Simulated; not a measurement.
# Calculated records

**GaN (Fm-3m): from the cell to its phonons**

Symmetry: Fm-3m, No. 225, cubic system. Conventional cell: a = 4.181 Å, b = 4.181 Å, c = 4.181 Å, α = 90.00°, β = 90.00°, γ = 90.00°. Nearest to Ga lie 6 N at 2.09 Å. N has 6 Ga at 2.09 Å nearest. Farther neighbours and most contacts between anions are not listed.

```
method                                                  : DFT LDA, scalar-relativistic, plane waves, PAW
program                                                 : unnamed code
settings of one run                                     : cutoff 420 eV, 16×16×16 k-mesh, 4×4×4 q-mesh, fixed occupations
cost                                                    : 7 runs, 8 min in all on 4 threads of Arm Neoverse N1, shared host (the runs of this entry)
notes                                                   : With the macroscopic field of the longitudinal modes the top of the zone-centre spectrum lies at 657 cm⁻¹, against 256 cm⁻¹ without it. These are harmonic frequencies at zero temperature: anharmonic shifts, linewidths and thermal expansion are left out.
space group after relaxation (within 0.01 Å)            : Fm-3m
volume per atom                                         : 9.14 Å³
gap on the k-mesh                                       : 0.599 eV
highest optical mode at the zone centre (no LO-TO term) : 256 cm⁻¹
top of the zone-centre spectrum with the field          : 657 cm⁻¹
lowest optical zone-centre mode                         : 256 cm⁻¹
mean high-frequency dielectric constant                 : 7.93
mean static dielectric constant                         : 52.3
largest Born charge (third of the trace)                : 3.55 e
lowest mode on the q mesh (acoustic modes at Γ apart)   : 118 cm⁻¹
highest frequency on the path or at a solved wavevector : 659 cm⁻¹
zero-point energy per atom                              : 61.0 meV
heat capacity at 300 K                                  : 19.9 J/(mol atoms K)
vibrational entropy at 300 K                            : 19.7 J/(mol atoms K)
Debye temperature (second moment)                       : 683 K
imaginary modes on the 4×4×4 q mesh                     : none
```

The structure is a minimum as far as tested: no mode is imaginary at the 8 irreducible wavevectors of the 4×4×4 mesh, and the softest away from the acoustic zeros lies at 118 cm⁻¹. Without the field, the optical modes at Γ form one degenerate level at 256 cm⁻¹.

[Logs are printed without paths, hosts, clocks, repeated set-up lines and the standing remarks that a program may print on its own settings, such as how far it seeks lower states.]

[Hosts, paths, dates, database ids (printed as entryN), source tags and the programs' standing remarks are cut or masked in the printed files.]
